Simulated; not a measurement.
# Formation energy and levels of the self-interstitial Li_i (8-fold void) in LiF (Fm-3m)

Charge states of Li_i (8-fold void) in LiF (Fm-3m), set against the band edges. Model: a cell of 54 host atoms with 1 Li put in.

Main program and level: unnamed code; place-levels on HSE06 runs: charge-transition levels and formation energies with image-charge correction and potential alignment at the atomic sites; PAW set soft_1.

### Step 1. The starting structure

The cell holds 55 atoms: 28 Li and 27 F. Its edges and angles: a = 8.499 Å, b = 8.499 Å, c = 8.499 Å, α = 60.0°, β = 60.0°, γ = 60.0°. It derives from LiF (space group Fm-3m). Nearest the centre at fractional (0.083, 0.750, 0.750): Li55 at 0.00 Å, Li17 at 1.73 Å, F54 at 1.73 Å, F16 at 1.73 Å, F12 at 1.73 Å, Li5 at 1.73 Å, Li13 at 1.73 Å, Li35 at 1.73 Å.

Structure file:

```xyz
55
Lattice="0.0000 6.0099 6.0099 6.0099 0.0000 6.0099 6.0099 6.0099 0.0000" Properties=species:S:1:pos:R:3 pbc="T T T"
Li    0.0000    0.0000    0.0000
F     2.0033    2.0033    2.0033
Li    2.0033    2.0033    0.0000
F     4.0066    4.0066    2.0033
Li    4.0066    4.0066    0.0000
F     6.0099    6.0099    2.0033
Li    2.0033    0.0000    2.0033
F     4.0066    2.0033    4.0066
Li    4.0066    2.0033    2.0033
F     6.0099    4.0066    4.0066
Li    6.0099    4.0066    2.0033
F     8.0132    6.0099    4.0066
Li    4.0066    0.0000    4.0066
F     6.0099    2.0033    6.0099
Li    6.0099    2.0033    4.0066
F     8.0132    4.0066    6.0099
Li    8.0132    4.0066    4.0066
F    10.0165    6.0099    6.0099
Li    0.0000    2.0033    2.0033
F     2.0033    4.0066    4.0066
Li    2.0033    4.0066    2.0033
F     4.0066    6.0099    4.0066
Li    4.0066    6.0099    2.0033
F     6.0099    8.0132    4.0066
Li    2.0033    2.0033    4.0066
F     4.0066    4.0066    6.0099
Li    4.0066    4.0066    4.0066
F     6.0099    6.0099    6.0099
Li    6.0099    6.0099    4.0066
F     8.0132    8.0132    6.0099
Li    4.0066    2.0033    6.0099
F     6.0099    4.0066    8.0132
Li    6.0099    4.0066    6.0099
F     8.0132    6.0099    8.0132
Li    8.0132    6.0099    6.0099
F    10.0165    8.0132    8.0132
Li    0.0000    4.0066    4.0066
F     2.0033    6.0099    6.0099
Li    2.0033    6.0099    4.0066
F     4.0066    8.0132    6.0099
Li    4.0066    8.0132    4.0066
F     6.0099   10.0165    6.0099
Li    2.0033    4.0066    6.0099
F     4.0066    6.0099    8.0132
Li    4.0066    6.0099    6.0099
F     6.0099    8.0132    8.0132
Li    6.0099    8.0132    6.0099
F     8.0132   10.0165    8.0132
Li    4.0066    4.0066    8.0132
F     6.0099    6.0099   10.0165
Li    6.0099    6.0099    8.0132
F     8.0132    8.0132   10.0165
Li    8.0132    8.0132    8.0132
F    10.0165   10.0165   10.0165
Li    9.0148    5.0082    5.0082
```

The host's dielectric constants go in as inputs: 2.09 for the electrons alone, 9.46 with the ions, from a response run on this crystal (DFPT, PBEsol) at that run's own cell.

The cell's shortest repeat is 8.5 Å.

### Step 2. Charge states

A transition level is the Fermi level at which two charge states cost the same, so each charge needs its own total energy, at its own relaxed structure.

Random displacements of about 0.05 Å break the site symmetry at the start, so that the relaxation can reach a distorted minimum if there is one. Forces are taken at one point at (¼, ¼, ¼). The cell holds 1 electron more than the neutral one, with a uniform background that keeps it neutral on the whole.

One of the inputs; charge, spin and start change from state to state.

qm1.relax/input.yaml

```yaml
crystal:
  lattice:
    - [0.0, 2.00329385, 2.00329385]
    - [2.00329385, 0.0, 2.00329385]
    - [2.00329385, 2.00329385, 0.0]
  atoms:
    - { symbol: Li, position: [0.0, 0.0, 0.0] }
    - { symbol: F, position: [0.5, 0.5, 0.5] }
  supercell: [3, 3, 3]
  defects: [{ interstitial: { symbol: Li, position: [0.083333, 0.75, 0.75] } }]
total_charge: -1
basis:
  ecutwfc: 420
  xc_grid: 2
hamiltonian:
  xc: pbesol
  pseudopotentials: { kind: paw, paw: { folder: soft_1 }, xc_functional: pbe }
kpoints:
  mp_grid: { grid: [1, 1, 1], shift: [0.25, 0.25, 0.25] }
scf:
  occupations: { method: fixed }
  max_iter: 80
output:
  forces: true
  charged_corrections:
    epsilon: 2.09
    static_epsilon: 9.46
    defect_position: [0.083333, 0.75, 0.75]
relax:
  f_tol: 0.02
  max_steps: 60
  random_displacement: { amplitude: 0.05, seed: 2152 }
checkpoint:
  write: "../qm1.relax.run"
  compress: false
  write_wavefunctions: true
  write_every: 100000
```

The run is started by

```
dft run input.yaml --threads 8 --pin off --max-ram 18841MiB --backend cpu --events-out ev --progress --plain --runs-dir out
```

Exact exchange opens the gap and lessens the self-interaction that spreads bound carriers; this run is a single point that starts from the saved hybrid relaxation.

The run of this state that the levels use, under HSE06:

qm1.hybq/input.yaml

```yaml
crystal:
  checkpoint: "../qm1.hrelax.run"
  host: checkpoint
total_charge: -1
basis:
  ecutwfc: 420
  xc_grid: 2
hamiltonian:
  xc: hse06
  pseudopotentials: { kind: paw, paw: { folder: soft_1 } }
kpoints:
  mp_grid: { grid: [1, 1, 1], shift: [0.25, 0.25, 0.25] }
scf:
  occupations: { method: fixed }
  max_iter: 80
output:
  forces: true
  charged_corrections:
    epsilon: 2.09
    static_epsilon: 9.46
    defect_position: [0.083333, 0.75, 0.75]
  eigenvalues: true
checkpoint:
  read: "../qm1.hrelax.run"
  write: "../qm1.hybq.run"
  compress: false
  write_wavefunctions: false
  write_every: 100000
```

Relaxations under PBEsol at one point at (¼, ¼, ¼); times on 8 threads of Arm Neoverse V2, shared host:

```csv
charge,moment (μB),occupations,outcome,steps,largest displacement against the far atoms (Å),time
−1,0,fixed,converged,17,1.05,27 s
0,1,fixed,converged,6,0.40,17 s
+1,0,fixed,converged,6,0.37,9.6 s
```

Relaxations under HSE06 at the zone centre alone; times on 8 threads of Arm Neoverse V2, shared host:

```csv
charge,moment (μB),occupations,outcome,steps,largest displacement against the far atoms (Å),time
−1,0,fixed,converged,3,1.06,33 s
0,1,fixed,converged,1,0.40,29 s
+1,0,fixed,converged,2,0.38,21 s
```

Single points under HSE06 at one point at (¼, ¼, ¼); times on 8 threads of Arm Neoverse V2, shared host:

```csv
charge,moment (μB),occupations,outcome,time
−1,0,fixed,converged,32 s
0,1,fixed,converged,77 s
+1,0,fixed,converged,27 s
```

Distances (Å) from Li55 to the nearest atoms after relaxation with HSE06:

```csv
charge,moment (μB),1.,2.,3.,4.,5.,6.
−1,0,F 1.79,F 1.79,F 1.79,Li 2.16,Li 2.21,Li 2.21
0,1,F 1.75,F 1.75,F 1.75,F 1.75,Li 2.12,Li 2.12
+1,0,F 1.73,F 1.73,F 1.73,F 1.73,Li 2.10,Li 2.10
```

### Step 3. Levels against the band edges, HSE06, the zone centre alone

Exact exchange opens the gap and lessens the self-interaction that spreads bound carriers; this run is a single point that starts from the saved hybrid relaxation.

qm1.hyb/input.yaml, as its differences from qm1.hybq/input.yaml of step 2:

```diff
@@ -11,3 +11,3 @@
 kpoints:
-  mp_grid: { grid: [1, 1, 1], shift: [0.25, 0.25, 0.25] }
+  mp_grid: { grid: [1, 1, 1] }
 scf:
@@ -22,5 +22,7 @@
   eigenvalues: true
+  eigenstates: { localisation: true }
+  populations: true
 checkpoint:
   read: "../qm1.hrelax.run"
-  write: "../qm1.hybq.run"
+  write: "../qm1.hyb.run"
   compress: false
```

It took 12 s on 8 threads of Arm Neoverse V2, shared host; peak memory 1 GiB; 78 s of CPU time.

levels.hyb.yaml

```yaml
host:
  run: host.hyb.run
states: [qm1.hyb.run, q0_M1.hyb.run, qp1.hyb.run]
geometry_from:
  qm1.hyb.run: qm1.hrelax.run
  q0_M1.hyb.run: q0_M1.hrelax.run
  qp1.hyb.run: qp1.hrelax.run
chemical_potentials:
  Li:
    energy: -204.741203
    dataset: <sha256 of the dataset>
```

The run is started by

```
dft place-levels levels.hyb.yaml -- --threads 8 --pin off --max-ram 18841MiB
```

Numbers of over 12 decimals in the logs are rounded to 6 here.

The log of the run:

```text
(+1/0) 10.879 eV above the valence edge, 0.679 eV under the conduction edge; not on the lower envelope
(0/-1) 10.403 eV above the valence edge, 1.155 eV under the conduction edge; not on the lower envelope
(+1/-1) 10.641 eV above the valence edge, 0.917 eV under the conduction edge: charges between them are lowest nowhere
formation energy of charge +1: -5.506 eV with the Fermi level at the valence edge
formation energy of charge 0: +5.374 eV with the Fermi level at the valence edge
formation energy of charge -1: +15.777 eV with the Fermi level at the valence edge
  edges by hse06, gap 11.559 eV; the host is sampled to repeats of 8.50 Å
[... the lines on each state left out ...]
```

It took 0.15 s on 8 threads.

Under HSE06 the gap is 11.56 eV, (+1/0) 10.88, (0/−1) 10.40 eV; the steps are inverted, so the lowest state changes at (+1/−1) 10.64 eV.

### Step 4. place-levels, HSE06, one point at (¼, ¼, ¼)

A charged cell interacts with its images and the background, and its potential has another zero than the host's. place-levels removes the first by a point-charge model, screened by the static dielectric constant since the ions have relaxed around the charge, and the second by comparing potentials at atoms far from the defect.

The host is a run of the defect-free crystal in the same cutoffs, grids and k-points, so that basis and sampling errors cancel in part in the differences. The host is run in a cell of 2 atoms on a matching mesh. Its band edges are searched through the zone by a band path, so the gap is smaller than, or equal to, that on the mesh. Chemical potentials are energies per atom of Li (bcc), run with the same functional and cutoff.

levels.hybq.yaml

```yaml
host:
  run: host.hybq.run
states: [qm1.hybq.run, q0_M1.hybq.run, qp1.hybq.run]
geometry_from:
  qm1.hybq.run: qm1.hrelax.run
  q0_M1.hybq.run: q0_M1.hrelax.run
  qp1.hybq.run: qp1.hrelax.run
chemical_potentials:
  Li:
    energy: -204.741203
    dataset: <sha256 of the dataset>
```

The run is started by

```
dft place-levels levels.hybq.yaml -- --threads 8 --pin off --max-ram 18841MiB
```

The log of the run:

```text
[... repeated set-up lines and file paths are left out, and long positions are rounded to six places ...]
[...]
formation energy of charge +1: -5.501 eV with the Fermi level at the valence edge
formation energy of charge 0: +5.575 eV with the Fermi level at the valence edge
formation energy of charge -1: +15.908 eV with the Fermi level at the valence edge
  edges by hse06, gap 11.551 eV; the host is sampled to repeats of 8.50 Å
  the defect's cells are sampled to repeats of 8.50 Å, like sampling
  charge +1: -27644.6357 eV with its correction of +0.464 eV, at epsilon 9.46, aligned at sites: +0.1735 eV, mean over 22 atomic sites at or beyond 4.25 Å from the defect at [0.0833, 0.7500, 0.7500], with +0.000000 for the charge's moments and without [...]
  charge 0: +0.000 eV for its dipole among its images, +0.000 omitted
  charge -1: -27624.4647 eV with its correction of +0.171 eV, at epsilon 9.46, aligned at sites: +0.1197 eV, mean over 22 atomic sites at or beyond 4.25 Å from the defect at [0.0833, 0.7500, 0.7500], with +0.000000 for the charge's moments and without [...]
  of the host: (host) hybrid's levels can ripple along a path where its exchange mesh is coarse, and an extremum then takes the crest, of which none of its warnings tells: converge the edges in the exchange mesh (kpoints.mp_grid)
  of states[2] (qp1.hybq.run): how wide its charge is, is not read beside other atoms or cores, and a band state would take no correction. [...]
  of states[1] (q0_M1.hybq.run): gap_may_close_across_zone; stability_check_not_made; of the run under geometry_from: gap_may_close_across_zone; of the run under geometry_from: stability_check_not_made
  of states[0] (qm1.hybq.run): how wide its charge is, is not read beside other atoms or cores, and a band state would take no correction. [...]
```

Wall time 0.13 s (8 threads).

Under HSE06 the gap is 11.55 eV, (+1/0) 11.08, (0/−1) 10.33 eV; the steps are inverted, so the lowest state changes at (+1/−1) 10.70 eV; the stage before (HSE06, at other k-points) gave a gap of 11.56 eV and levels within 0.20 eV of these.

Levels between the charges placed, in eV above the valence top:

```csv
,gap (eV),(+1/0),(0/−1)
HSE06,11.55,11.08,10.33
```

Corrections by state:

```csv
charge,moment (μB),image terms and alignment (eV),band filling (eV),ε used,"over the lowest of its charge, as the program ranks them, band filling apart (eV)"
+1,0.0,0.464,-,9.46,0.000
0,1.0,0.000,-,-,0.000
−1,0.0,0.171,-,9.46,0.000
```

From the program's caveats on the states, each cut to its opening words:

- charge +1, −1: how wide its charge is, is not read beside other atoms or cores, and a band state would take no correction
- charge +1: its alignment with the host at atomic sites is doubtful: the mean over the far sites moves by -0.0535 eV from their farther parts to their nearer, more than [...]
- charge +1: its displacements don't fall off away from the defect: farther atoms stand 0.013 Å off the host's places
- charge 0 (1 μB): flagged: gap may close across zone
- charge 0 (1 μB): flagged: stability check not made
- charge −1: its alignment with the host at atomic sites is doubtful: a part of the defect, Li at [0.9504, 0.6158, 0.6157], stands 2.79 Å off the defect's place or the [...]
- charge −1: its alignment with the host at atomic sites is doubtful: the mean over the far sites moves by -0.0833 eV from their farther parts to their nearer, more than [...]
- charge −1: its displacements don't fall off away from the defect: farther atoms stand 0.033 Å off the host's places

Chemical potentials of the elements' reference phases, run alike. Formation energy by charge state (elemental references; gap 11.55 eV):

```csv
charge,at valence top (eV),at conduction bottom (eV),correction included (eV)
+1,-5.50,6.05,0.46
0,5.57,5.57,0.00
−1,15.91,4.36,0.17
```

| Fermi level (eV) | lowest formation energy (eV) |
| --- | --- |
| 0.00 | -5.50 |
| 1.05 | -4.45 |
| 2.10 | -3.40 |
| 3.15 | -2.35 |
| 4.20 | -1.30 |
| 5.25 | -0.25 |
| 6.30 | 0.80 |
| 7.35 | 1.85 |
| 8.40 | 2.90 |
| 9.45 | 3.95 |
| 10.50 | 5.00 |
| 11.55 | 4.36 |

### Step 5. Side by side

Levels between neighbouring charges, in eV above each run's own valence top:

```csv
,gap (eV),(+1/0),(0/−1),CPU time a state at this stage (restarts are quicker than cold starts)
"HSE06, zone centre alone",11.56,10.88,10.40,1.8 min
"HSE06, (¼, ¼, ¼)",11.55,11.08,10.33,5.4 min
```

### Step 6. What came out

- gap of the host: 11.55 eV (HSE06)
- level (plus 1/0): 11.08 eV above the valence top, not a change between lowest states
- level (0/minus 1): 10.33 eV above the valence top, not a change between lowest states
- level (plus 1/minus 1): 10.70 eV above the valence top
- lowest of the charges placed, just above the valence top (0.02 eV): +1
- lowest of the charges placed, just below the conduction bottom (0.02 eV): −1
- lowest formation energy at mid-gap of the charges run, elemental references: 0.27 eV

What this shows: Of the charges placed (−1, 0 and +1), the lowest changes at 10.70 eV (+1/−1) above the valence top, in a gap of 11.55 eV. (+1/−1) passes over charge 0, which lies 0.37 eV above the two there; a lower structure or spin state of it, if missed, would change that. Charges above +1 and below −1 were not placed, so these runs say nothing of levels that involve them. States placed: +1 at 0 μB; 0 at 1 μB; −1 at 0 μB. Other spin states or structures, where not listed, weren't placed. Under HSE06, the change of sampling (the zone centre alone against one point at (¼, ¼, ¼)) moves a level by 0.20 eV, which is the scale of doubt on levels at the coarser sampling. The program doubts the alignment of potentials for at least one state, a sign that the cell is small. Limits: one k-point off the zone centre stands for the whole zone; the images are only 8.5 Å apart; where a gas molecule sets a chemical potential or the host's formation energy, its binding is uncorrected.

[Logs are printed without paths, hosts, clocks, repeated set-up lines and the standing remarks that a program may print on its own settings, such as how far it seeks lower states.]

[Hosts, paths, dates, database ids (printed as entryN), source tags and the programs' standing remarks are cut or masked in the printed files.]

[Where a table of states has a column of steps, it counts the stored structures, which are thinned; the runs took as many ionic steps or more.]

[A defect's name tells the site on which it was built; relaxed atoms can leave that site.]

[For some hosts the program warned that the k-mesh of the response run may be too coarse for force constants and the static dielectric constant; such warnings are not shown here.]
